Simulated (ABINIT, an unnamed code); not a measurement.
# Quasiparticle gap of BAs (F-43m) in ABINIT, part 2 of 3

Wanted: ground state, empty states, screening and self-energy for BAs (F-43m).

ABINIT 10.8.3.22 (patched build); LDA and many-body steps on it, plane waves. Known limits of the many-body steps: not at the basis limit; exchange with frozen shells missing; no spin-orbit coupling; coarse k mesh.

So far. Step 2 (Ground state): The gap is indirect, with the least direct gap 2.11 eV higher.

## Step 3: Bands along the symmetry lines

Level of this step: DFT, LDA, plane waves, norm-conserving pseudopotentials (ABINIT).

The cheap functional maps the bands first; the places of the edges decide which points the dearer methods must see.

run.abi reads:

```
acell 3*1.0 Angstrom
rprim 
  -0.000000000000 2.388500000000 2.388500000000
  2.388500000000 -0.000000000000 2.388500000000
  2.388500000000 2.388500000000 -0.000000000000
ntypat 2
znucl 5 33
natom 2
typat 1 2
xred 
  0.000000000000 0.000000000000 0.000000000000
  0.250000000000 0.250000000000 0.250000000000
pp_dirpath "pseudos"
pseudos "B.upf, As.upf"
ecut 34
iscf -2
irdden 1
kptopt 0
nkpt 50
kpt 
  0.00000000 0.00000000 0.00000000
  -0.06250000 -0.06250000 0.00000000
  -0.12500000 -0.12500000 0.00000000
  -0.18750000 -0.18750000 0.00000000
  -0.25000000 -0.25000000 0.00000000
  -0.31250000 -0.31250000 0.00000000
  -0.37500000 -0.37500000 0.00000000
  -0.43750000 -0.43750000 0.00000000
  -0.50000000 -0.50000000 0.00000000
  -0.48437500 -0.48437500 0.03125000
  -0.46875000 -0.46875000 0.06250000
  -0.45312500 -0.45312500 0.09375000
  -0.43750000 -0.43750000 0.12500000
  -0.42187500 -0.42187500 0.15625000
  -0.40625000 -0.40625000 0.18750000
  -0.39062500 -0.39062500 0.21875000
  -0.37500000 -0.37500000 0.25000000
  -0.37500000 0.00000000 0.37500000
  -0.32812500 0.00000000 0.32812500
  -0.28125000 0.00000000 0.28125000
  -0.23437500 0.00000000 0.23437500
  -0.18750000 0.00000000 0.18750000
  -0.14062500 0.00000000 0.14062500
  -0.09375000 0.00000000 0.09375000
  -0.04687500 0.00000000 0.04687500
  0.00000000 0.00000000 0.00000000
  0.00000000 0.00000000 0.06250000
  0.00000000 0.00000000 0.12500000
  0.00000000 0.00000000 0.18750000
  0.00000000 0.00000000 0.25000000
  0.00000000 0.00000000 0.31250000
  0.00000000 0.00000000 0.37500000
  0.00000000 0.00000000 0.43750000
  -0.00000000 -0.00000000 0.50000000
  -0.06250000 -0.03125000 0.46875000
  -0.12500000 -0.06250000 0.43750000
  -0.18750000 -0.09375000 0.40625000
  -0.25000000 -0.12500000 0.37500000
  -0.31250000 -0.15625000 0.34375000
  -0.37500000 -0.18750000 0.31250000
  -0.43750000 -0.21875000 0.28125000
  -0.50000000 -0.25000000 0.25000000
  -0.50000000 -0.28125000 0.21875000
  -0.50000000 -0.31250000 0.18750000
  -0.50000000 -0.34375000 0.15625000
  -0.50000000 -0.37500000 0.12500000
  -0.50000000 -0.40625000 0.09375000
  -0.50000000 -0.43750000 0.06250000
  -0.50000000 -0.46875000 0.03125000
  -0.50000000 -0.50000000 0.00000000
istwfk *1
nband 16
nbdbuf 2
tolwfr 1e-08
nstep 40
prtwf 0
prtvol 0
indata_prefix "in"
outdata_prefix "out"
tmpdata_prefix "tmp"
```

Run with:

```bash
$ abinit run.abi > log
```

Numbers of over 12 decimals in the logs are rounded to 6 here.

What it wrote:

```text
.Version 10.8.3.22 of ABINIT. v10.8.2 released Aug 2026.

 Symmetries : space group F-4 3 m (#216); Bravais cF (face-center cubic)
[... echo of the input left out ...]
== DATASET  1 ==================================================================
-   mpi_nproc: 1, omp_nthreads: -1 (-1 if OMP is not activated)

--- !DatasetInfo
iteration_state: {dtset: 1, }
dimensions: {natom: 2, nkpt: 50, mband: 16, nsppol: 1, nspinor: 1, nspden: 1, mpw: 1807, }
cutoff_energies: {ecut:  34.0, pawecutdg:  -1.0, }
electrons: {nelect:   1.80000000E+01, charge:   0.00000000E+00, occopt:   1.00000000E+00, tsmear:   1.00000000E-02, }

 Real(R)+Recip(G) space primitive vectors, cartesian coordinates (Bohr,Bohr^-1):
 R(1)=  0.0000000  4.5136109  4.5136109  G(1)= -0.1107761  0.1107761  0.1107761
 R(2)=  4.5136109  0.0000000  4.5136109  G(2)=  0.1107761 -0.1107761  0.1107761
 R(3)=  4.5136109  4.5136109  0.0000000  G(3)=  0.1107761  0.1107761 -0.1107761
 Unit cell volume ucvol=  1.8390873E+02 bohr^3
 Angles (23,13,12)=  6.00000000E+01  6.00000000E+01  6.00000000E+01 degrees

 getcut: wavevector=  0.0000  0.0000  0.0000  ngfft=  36  36  36
         ecut(hartree)=     34.000   => boxcut(ratio)=   2.14862

--- Pseudopotential description ------------------------------------------------
- B Generated using ONCVPSP code by D. R. Hamann
-  5.00000   3.00000  180309                  znucl, zion, pspdat
12 -1012 1 -1 1498                            pspcod,pspxc,lmax,lloc,mmax
     nproj     2     2     0
  pspatm : epsatm=    3.19369156
         --- l  ekb(1:nproj) -->
             0    8.437831    1.245441
             1   -3.670611   -0.766497
 pspatm: atomic psp has been read  and splines computed

- As Generated using ONCVPSP code by D. R. Hamann
- 33.00000  15.00000  180309                  znucl, zion, pspdat
12 -1012 2 -1 1326                            pspcod,pspxc,lmax,lloc,mmax
     nproj     2     2     2
  pspatm : epsatm=   28.05037194
         --- l  ekb(1:nproj) -->
             0    7.596243    0.856808
[...]
pspatm: atomic psp has been read  and splines computed

--------------------------------------------------------------------------------

================================================================================
 prteigrs : about to open file out_EIG
 Non-SCF case, kpt    1 (  0.00000  0.00000  0.00000), residuals and eigenvalues=
  2.70E-09  4.99E-09  2.57E-09  5.67E-09  9.58E-09  5.51E-09  1.83E-09  3.60E-09
  6.16E-09  2.25E-09  3.33E-09  9.89E-09  2.46E-09  5.12E-09  1.44E-04  3.17E-03
 -1.0868E+00 -1.0868E+00 -1.0868E+00 -1.0860E+00 -1.0860E+00 -3.2904E-01
  2.3668E-01  2.3668E-01  2.3668E-01  3.5665E-01  3.5665E-01  3.5665E-01
  4.0745E-01  5.8131E-01  7.2452E-01  7.2580E-01
 Non-SCF case, kpt    2 ( -0.06250 -0.06250  0.00000), residuals and eigenvalues=
  6.16E-09  1.70E-09  5.37E-09  4.28E-09  2.23E-09  3.96E-09  4.17E-09  3.99E-09
[...]
-1.0866E+00 -1.0865E+00 -1.0865E+00 -1.0858E+00 -1.0857E+00 -3.2591E-01
[...]
4.2183E-01  5.9420E-01  6.6916E-01  7.2889E-01
 Non-SCF case, kpt    3 ( -0.12500 -0.12500  0.00000), residuals and eigenvalues=
[...]
4.4258E-01  6.1212E-01  6.2921E-01  7.3884E-01
[...]
Non-SCF case, kpt   49 ( -0.50000 -0.46875  0.03125), residuals and eigenvalues=
[...]
Non-SCF case, kpt   50 ( -0.50000 -0.50000  0.00000), residuals and eigenvalues=
[...]
-1.0867E+00 -1.0859E+00 -1.0859E+00 -1.0859E+00 -1.0854E+00 -1.7791E-01
 -7.2583E-02  8.7140E-02  8.7140E-02  2.8635E-01  2.8993E-01  6.5043E-01
[...]
--- !ResultsGS
iteration_state: {dtset: 1, }
comment   : Summary of ground state results
lattice_vectors:
- [ -0.0000000,   4.5136109,   4.5136109, ]
- [  4.5136109,  -0.0000000,   4.5136109, ]
- [  4.5136109,   4.5136109,  -0.0000000, ]
lattice_lengths: [   6.38321,    6.38321,    6.38321, ]
lattice_angles: [ 60.000,  60.000,  60.000, ] # degrees, (23, 13, 12)
lattice_volume:   1.8390873E+02
convergence: {deltae:  0.000E+00, res2:  0.000E+00, residm:  9.979E-09, diffor:  0.000E+00, }
etotal    :  -1.08927106E+02
entropy   :   0.00000000E+00
fermie    :   2.36679819E-01
cartesian_stress_tensor: null
pressure_GPa: null
xred      :
- [  0.0000E+00,   0.0000E+00,   0.0000E+00,  B]
- [  2.5000E-01,   2.5000E-01,   2.5000E-01, As]
cartesian_forces: null
force_length_stats: {min: null, max: null, mean: null, }

 Integrated electronic density in atomic spheres:
 ------------------------------------------------
 Atom  Sphere_radius  Integrated_density
[...]
================================================================================

 ----iterations are completed or convergence reached----

 Mean square residual over all n,k,spin=   55.221E-10; max=  99.793E-10
 reduced coordinates (array xred) for    2 atoms
       0.000000000000      0.000000000000      0.000000000000
       0.250000000000      0.250000000000      0.250000000000

 cartesian coordinates (angstrom) at end:
    1      0.000000     0.000000     0.000000
    2      1.194250     1.194250     1.194250
 length scales=  1.889726125908  1.889726125908  1.889726125908 bohr
              =  1.000000000000  1.000000000000  1.000000000000 angstroms
 prteigrs : about to open file out_EIG
 Eigenvalues (hartree) for nkpt=  50  k points:
 kpt#   1, nband= 16, wtk=  1.00000, kpt=  0.0000  0.0000  0.0000 (reduced coord)
[...]
kpt#   2, nband= 16, wtk=  1.00000, kpt= -0.0625 -0.0625  0.0000 (reduced coord)
[...]
kpt#   3, nband= 16, wtk=  1.00000, kpt= -0.1250 -0.1250  0.0000 (reduced coord)
[...]
kpt#  49, nband= 16, wtk=  1.00000, kpt= -0.5000 -0.4687  0.0313 (reduced coord)
[...]
kpt#  50, nband= 16, wtk=  1.00000, kpt= -0.5000 -0.5000  0.0000 (reduced coord)
  -1.08669   -1.08586   -1.08586   -1.08585   -1.08544   -0.17791   -0.07258    0.08714
   0.08714    0.28635    0.28993    0.65043    0.65043    0.70242    0.86480    0.89917

== END DATASET(S) ==============================================================
================================================================================

 -outvars: echo values of variables after computation  --------
            nband          16
             nkpt          50
          spgroup         216
 [... the other variables as echoed above ...]

 Calculation completed.
```

This step gave:

| Quantity | Value |
| --- | --- |
| gap | 1.158 eV |
| k of the valence top | 0, 0, 0 |
| k of the conduction bottom | -0.375, -0.375, 0 |
| least direct gap | 3.265 eV |

The gap is 1.158 eV, as in the run before at this level.

Electronic bands along the path, in eV, zero at the top of the highest filled band:

| point | band 6 | band 7 | band 8 | band 9 | band 10 | band 11 | band 12 | band 13 |
| --- | --- | --- | --- | --- | --- | --- | --- | --- |
| Γ | -15.39 | 0.00 | 0.00 | 0.00 | 3.26 | 3.26 | 3.26 | 4.65 |
| halfway | -14.06 | -4.07 | -2.70 | -2.70 | 1.63 | 4.49 | 7.36 | 7.36 |
| X | -11.28 | -8.42 | -4.07 | -4.07 | 1.35 | 1.45 | 11.26 | 11.26 |
| halfway | -11.25 | -8.30 | -4.91 | -3.92 | 1.56 | 2.76 | 10.61 | 10.69 |
| U | -11.32 | -8.03 | -5.96 | -3.48 | 2.01 | 5.50 | 9.17 | 9.67 |
| jump to K | -11.32 | -8.03 | -5.96 | -3.48 | 2.01 | 5.50 | 9.17 | 9.67 |
| halfway | -13.92 | -5.11 | -3.78 | -1.13 | 3.95 | 4.89 | 5.75 | 6.93 |
| Γ | -15.39 | 0.00 | 0.00 | 0.00 | 3.26 | 3.26 | 3.26 | 4.65 |
| halfway | -14.40 | -4.92 | -1.14 | -1.14 | 3.04 | 4.64 | 4.64 | 7.82 |
| L | -12.55 | -8.74 | -1.81 | -1.81 | 2.68 | 4.78 | 4.78 | 8.75 |
| halfway | -11.99 | -8.23 | -4.54 | -3.07 | 3.93 | 4.75 | 7.42 | 8.98 |
| W | -11.12 | -7.93 | -5.49 | -5.20 | 5.22 | 5.87 | 6.72 | 7.06 |
| halfway | -11.21 | -8.21 | -4.81 | -4.70 | 2.89 | 2.92 | 9.65 | 9.89 |
| X | -11.28 | -8.42 | -4.07 | -4.07 | 1.35 | 1.45 | 11.26 | 11.26 |

The electronic bands as a text plot (rows in eV, shown from -8.0 to 7.2 only):

```
    6.8 |                   +++++++        +            +++
    6.2 |    +                     ++    ++          +
    5.6 |  +++            +   +++                   +   ++++
    4.9 |++++            +      +++  ++++   ++++++++  ++ +++
    4.3 |     ++                 ++++      +        ++ ++   +
    3.7 | +     ++      +     ++++++++  +++          ++
    3.1 |++            +    ++       +++ +++++++  +++        +
    2.4 |  ++     +        +                    ++            +
    1.8 |    +++   ++ +++++                                    ++
    1.2 |       +++++++                                         +
    0.5 |
   -0.1 |**                        ******
   -0.7 | *                      **  *  ****
   -1.4 |  **                   *  **       ****
   -2.0 |    *                **   **    **     *****
   -2.6 |    ***            **   **                 **
   -3.3 |       **        **               *          *
   -3.9 |     **  ********      ***                  * *        *
   -4.5 |             *       **                      * **   ***
   -5.2 |       **     **       *           *          *  ***
   -5.8 |                *****                          ***
   -6.4 |                     **             **
   -7.1 |         *         **
   -7.7 |          **      *                   *        ****
         Γ           X  U|K            Γ         L        W     X
```

## Step 4: Empty states on the mesh, 4×4×4 mesh, 37 bands

The sums over transitions need many empty states on a uniform mesh; this step solves for them.

run.abi reads:

```
acell 3*1.0 Angstrom
rprim 
  -0.000000000000 2.388500000000 2.388500000000
  2.388500000000 -0.000000000000 2.388500000000
  2.388500000000 2.388500000000 -0.000000000000
ntypat 2
znucl 5 33
natom 2
typat 1 2
xred 
  0.000000000000 0.000000000000 0.000000000000
  0.250000000000 0.250000000000 0.250000000000
pp_dirpath "pseudos"
pseudos "B.upf, As.upf"
ecut 34
ngkpt 4 4 4
nshiftk 1
shiftk 0 0 0
kptopt 1
chksymbreak 0
iscf -2
irdden 1
istwfk *1
nband 37
nbdbuf 4
tolwfr 1e-09
nstep 60
prtvol 0
indata_prefix "in"
outdata_prefix "out"
tmpdata_prefix "tmp"
```

Run with:

```bash
$ abinit run.abi > log
```

What it wrote:

```text
.Version 10.8.3.22 of ABINIT. v10.8.2 released Aug 2026.

 Symmetries : space group F-4 3 m (#216); Bravais cF (face-center cubic)
[... echo of the input left out ...]
== DATASET  1 ==================================================================
-   mpi_nproc: 1, omp_nthreads: -1 (-1 if OMP is not activated)

--- !DatasetInfo
iteration_state: {dtset: 1, }
dimensions: {natom: 2, nkpt: 8, mband: 37, nsppol: 1, nspinor: 1, nspden: 1, mpw: 1807, }
cutoff_energies: {ecut:  34.0, pawecutdg:  -1.0, }
electrons: {nelect:   1.80000000E+01, charge:   0.00000000E+00, occopt:   1.00000000E+00, tsmear:   1.00000000E-02, }

 Real(R)+Recip(G) space primitive vectors, cartesian coordinates (Bohr,Bohr^-1):
 R(1)=  0.0000000  4.5136109  4.5136109  G(1)= -0.1107761  0.1107761  0.1107761
 R(2)=  4.5136109  0.0000000  4.5136109  G(2)=  0.1107761 -0.1107761  0.1107761
 R(3)=  4.5136109  4.5136109  0.0000000  G(3)=  0.1107761  0.1107761 -0.1107761
 Unit cell volume ucvol=  1.8390873E+02 bohr^3
 Angles (23,13,12)=  6.00000000E+01  6.00000000E+01  6.00000000E+01 degrees

 getcut: wavevector=  0.0000  0.0000  0.0000  ngfft=  36  36  36
         ecut(hartree)=     34.000   => boxcut(ratio)=   2.14862

--- Pseudopotential description ------------------------------------------------
- B Generated using ONCVPSP code by D. R. Hamann
-  5.00000   3.00000  180309                  znucl, zion, pspdat
12 -1012 1 -1 1498                            pspcod,pspxc,lmax,lloc,mmax
     nproj     2     2     0
  pspatm : epsatm=    3.19369156
         --- l  ekb(1:nproj) -->
             0    8.437831    1.245441
             1   -3.670611   -0.766497
 pspatm: atomic psp has been read  and splines computed

- As Generated using ONCVPSP code by D. R. Hamann
- 33.00000  15.00000  180309                  znucl, zion, pspdat
12 -1012 2 -1 1326                            pspcod,pspxc,lmax,lloc,mmax
     nproj     2     2     2
  pspatm : epsatm=   28.05037194
         --- l  ekb(1:nproj) -->
             0    7.596243    0.856808
[...]
pspatm: atomic psp has been read  and splines computed

--------------------------------------------------------------------------------

================================================================================
 prteigrs : about to open file out_EIG
 Non-SCF case, kpt    1 (  0.00000  0.00000  0.00000), residuals and eigenvalues=
  2.91E-10  2.19E-10  5.37E-10  2.85E-10  2.46E-10  1.92E-10  2.72E-10  4.38E-10
  7.54E-10  1.22E-10  2.03E-10  5.40E-10  8.02E-10  2.64E-10  3.55E-10  8.83E-10
  3.93E-10  5.98E-10  7.10E-10  3.41E-10  1.60E-10  5.20E-10  6.88E-10  2.11E-10
[...]
6.34E-10  3.68E-09  1.18E-07  1.11E-05  1.23E-03
 -1.0868E+00 -1.0868E+00 -1.0868E+00 -1.0860E+00 -1.0860E+00 -3.2904E-01
  2.3668E-01  2.3668E-01  2.3668E-01  3.5665E-01  3.5665E-01  3.5665E-01
  4.0745E-01  5.8131E-01  7.2431E-01  7.2431E-01  7.6502E-01  7.6502E-01
  7.6502E-01  9.2344E-01  1.3212E+00  1.3212E+00  1.3212E+00  1.5907E+00
  1.5907E+00  1.5907E+00  1.6253E+00  1.6253E+00  1.6253E+00  1.6472E+00
  1.6472E+00  2.0143E+00  2.0589E+00  2.0589E+00  2.0589E+00  2.2356E+00
  2.2392E+00
 prteigrs : prtvol=0 or 1, do not print more k-points.

--- !ResultsGS
iteration_state: {dtset: 1, }
comment   : Summary of ground state results
lattice_vectors:
- [ -0.0000000,   4.5136109,   4.5136109, ]
- [  4.5136109,  -0.0000000,   4.5136109, ]
- [  4.5136109,   4.5136109,  -0.0000000, ]
lattice_lengths: [   6.38321,    6.38321,    6.38321, ]
lattice_angles: [ 60.000,  60.000,  60.000, ] # degrees, (23, 13, 12)
lattice_volume:   1.8390873E+02
convergence: {deltae:  0.000E+00, res2:  0.000E+00, residm:  9.972E-10, diffor:  0.000E+00, }
etotal    :  -1.08927106E+02
entropy   :   0.00000000E+00
fermie    :   2.36679819E-01
cartesian_stress_tensor: null
pressure_GPa: null
xred      :
- [  0.0000E+00,   0.0000E+00,   0.0000E+00,  B]
- [  2.5000E-01,   2.5000E-01,   2.5000E-01, As]
cartesian_forces: null
force_length_stats: {min: null, max: null, mean: null, }

 Integrated electronic density in atomic spheres:
 ------------------------------------------------
 Atom  Sphere_radius  Integrated_density
[...]
================================================================================

 ----iterations are completed or convergence reached----

 Mean square residual over all n,k,spin=   46.578E-11; max=  99.719E-11
 reduced coordinates (array xred) for    2 atoms
       0.000000000000      0.000000000000      0.000000000000
       0.250000000000      0.250000000000      0.250000000000

 cartesian coordinates (angstrom) at end:
    1      0.000000     0.000000     0.000000
    2      1.194250     1.194250     1.194250
 length scales=  1.889726125908  1.889726125908  1.889726125908 bohr
              =  1.000000000000  1.000000000000  1.000000000000 angstroms
 prteigrs : about to open file out_EIG
 Eigenvalues (hartree) for nkpt=   8  k points:
 kpt#   1, nband= 37, wtk=  0.01563, kpt=  0.0000  0.0000  0.0000 (reduced coord)
[...]
0.76502    0.76502    0.76502    0.92344    1.32116    1.32116    1.32116    1.59066
   1.59066    1.59066    1.62533    1.62533    1.62533    1.64722    1.64722    2.01431
   2.05885    2.05885    2.05885    2.23560    2.23915
 prteigrs : prtvol=0 or 1, do not print more k-points.

== END DATASET(S) ==============================================================
================================================================================

 -outvars: echo values of variables after computation  --------
            nband          37
             nkpt           8
          spgroup         216
 [... the other variables as echoed above ...]

 Calculation completed.
```

Numbers from this step:

```
gap                                                           : 1.352 eV
k of the valence top                                          : 0, 0, 0
k of the conduction bottom                                    : 0.5, 0.5, 0
least direct gap                                              : 3.265 eV
k points computed                                             : 8
lowest point of the top converged band, above the valence top : 37.93 eV
```

On this mesh the gap is 1.352 eV. The earlier step found 1.158 eV, so this mesh misses an edge.

(Continued in part 3 of 3.)

[Paths, hosts, dates, memory and timing lines, banners, echoed tables and standing remarks are left out of the program output.]

[Logs are printed without paths, hosts, clocks, repeated set-up lines and the standing remarks that a program may print on its own settings, such as how far it seeks lower states.]

[Runs of the session that timed out or met a known fault of the program may be left out.]

[Hosts, paths, dates, database ids (printed as entryN), source tags and the programs' standing remarks are cut or masked in the printed files.]

[G0W0 gaps are taken among the corrected bands and points alone; a level outside them can change the order at an edge.]

[Where the unnamed code stands beside ABINIT at settings called matched, ABINIT's density can come from a denser mesh and the files from another edition; pairs whose starting gaps differed by over 0.03 eV were left out, so agreement reads better than it is.]
